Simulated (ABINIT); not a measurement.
BP (F-43m), treated twice.

The structure is cubic, space group F-43m (No. 216). Conventional cell: a = 4.538 Å, b = 4.538 Å, c = 4.538 Å, α = 90.00°, β = 90.00°, γ = 90.00°. Nearest to B lie 4 P at 1.97 Å. P has 4 B at 1.97 Å nearest. Farther neighbours are not listed.

```xyz
2
Lattice="0.0000 2.2690 2.2690 2.2690 0.0000 2.2690 2.2690 2.2690 0.0000" Properties=species:S:1:pos:R:3 pbc="T T T"
B     0.0000    0.0000    0.0000
P     1.1345    1.1345    1.1345
```

The cell and positions come from the Crystallography Open Database and are kept as given unless a step says otherwise.

The first (ABINIT, G0W0 on PBE, norm-conserving files, 4×4×4 mesh, 17 bands, screening to 87.1 eV, Godby-Needs plasmon pole) moved the gap on the mesh from 1.35 eV to 1.86 eV.

What gap does the second give (ABINIT, QSGW on PBE, norm-conserving files, 4×4×4 mesh, 17 bands, screening to 87.1 eV, Godby-Needs plasmon pole, carried to self-consistency)?

2.12 eV, that is +0.26 eV from the first. Updating levels and orbitals weakens the screening, and without vertex terms the gap overshoots.

A denser mesh or path gives a starting gap of 1.26 eV: the GW mesh misses a band edge, so its gaps are not the fundamental one.

The 4×4×4 mesh is coarse for this cell, which bears on the long-range parts of exchange and screening.

Wall times in the study that this comes from, which may hold more runs than are used here (ABINIT, PBE, BP, 2 atoms, cutoff 34 Ha), all on 4 MPI ranks of Arm Neoverse V2, shared host:

| run | k-mesh | bands | screening cutoff | frequencies | runs | wall time |
| --- | --- | --- | --- | --- | --- | --- |
| SCF | 8×8×8 | – | – | – | 1 | 3.3 s |
| states at fixed density | 4×4×4 | 21 | – | – | 1 | 2.1 s |
| screening | 4×4×4 | 17 | 3.2 Ha | plasmon pole | 1 | 2.2 s |
| G0W0 self-energy | 4×4×4 | 17 | 3.2 Ha | plasmon pole | 1 | 1.9 s |
| QSGW self-energy, one cycle | 4×4×4 | 17 | 3.2 Ha | plasmon pole | 3 | 9.4 s each |
| screening, one cycle | 4×4×4 | 17 | 3.2 Ha | plasmon pole | 4 | 1.7 to 2.1 s each |

Each time is that of one step. Some steps read the files of earlier runs, which need not all be listed here.

[Paths, hosts, dates, memory and timing lines, banners, echoed tables and standing remarks are left out of the program output.]

[Logs are printed without paths, hosts, clocks, repeated set-up lines and the standing remarks that a program may print on its own settings, such as how far it seeks lower states.]

[Runs of the session that timed out or met a known fault of the program may be left out.]

[Hosts, paths, dates, database ids (printed as entryN), source tags and the programs' standing remarks are cut or masked in the printed files.]

[G0W0 gaps are taken among the corrected bands and points alone; a level outside them can change the order at an edge.]

[Where the unnamed code stands beside ABINIT at settings called matched, ABINIT's density can come from a denser mesh and the files from another edition; pairs whose starting gaps differed by over 0.03 eV were left out, so agreement reads better than it is.]
